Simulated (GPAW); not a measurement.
An input for GPAW 26.7.0 (AlP (P6_3mc)):

```python
import json
import numpy as np
from gpaw.mpi import world
from gpaw.response.g0w0 import G0W0

gw = G0W0('full.gpw',
    filename='gw',
    kpts=[0, 4],
    bands=(6, 10),
    ecut=96,
    nbands=175,
    integrate_gamma='WS',
    frequencies={'type': 'nonlinear', 'domega0': 0.1, 'omega2': 15.0},
    eta=0.1,
    nblocksmax=True)
gw.calculate()
res = {mode: {k: v for k, v in r.items() if k != 'sigma_eskwn'}
       for mode, r in gw.all_results.items()}

if world.rank == 0:
    with open('result.json', 'w') as f:
        json.dump(res, f, default=lambda x: x.tolist())
```

```sh
mpirun -n 4 gpaw python run.py
```

The stored states that it reads are on a 3×3×2 mesh. The structure is hexagonal, space group P6_3mc (No. 186). Conventional cell: a = 3.863 Å, b = 3.863 Å, c = 6.341 Å, α = 90.00°, β = 90.00°, γ = 120.00°. Nearest to Al lie 4 P at 2.37 to 2.38 Å. P has 4 Al at 2.37 to 2.38 Å nearest. Farther neighbours are not listed.

Estimate wall time and host memory on 4 MPI ranks of Arm Neoverse V2, shared host.

It took 46 s; on shared hardware allow 23 s to 91 s. Peak host memory was 1.7 GiB.

The screening grows as filled bands × empty bands × pairs of k points, times the square of the screening basis for the matrix.

[Paths, hosts, dates, memory and timing lines, banners, echoed tables and standing remarks are left out of the program output.]

[Logs are printed without paths, hosts, clocks, repeated set-up lines and the standing remarks that a program may print on its own settings, such as how far it seeks lower states.]

[Runs of the session that timed out or met a known fault of the program may be left out.]

[Hosts, paths, dates, database ids (printed as entryN), source tags and the programs' standing remarks are cut or masked in the printed files.]
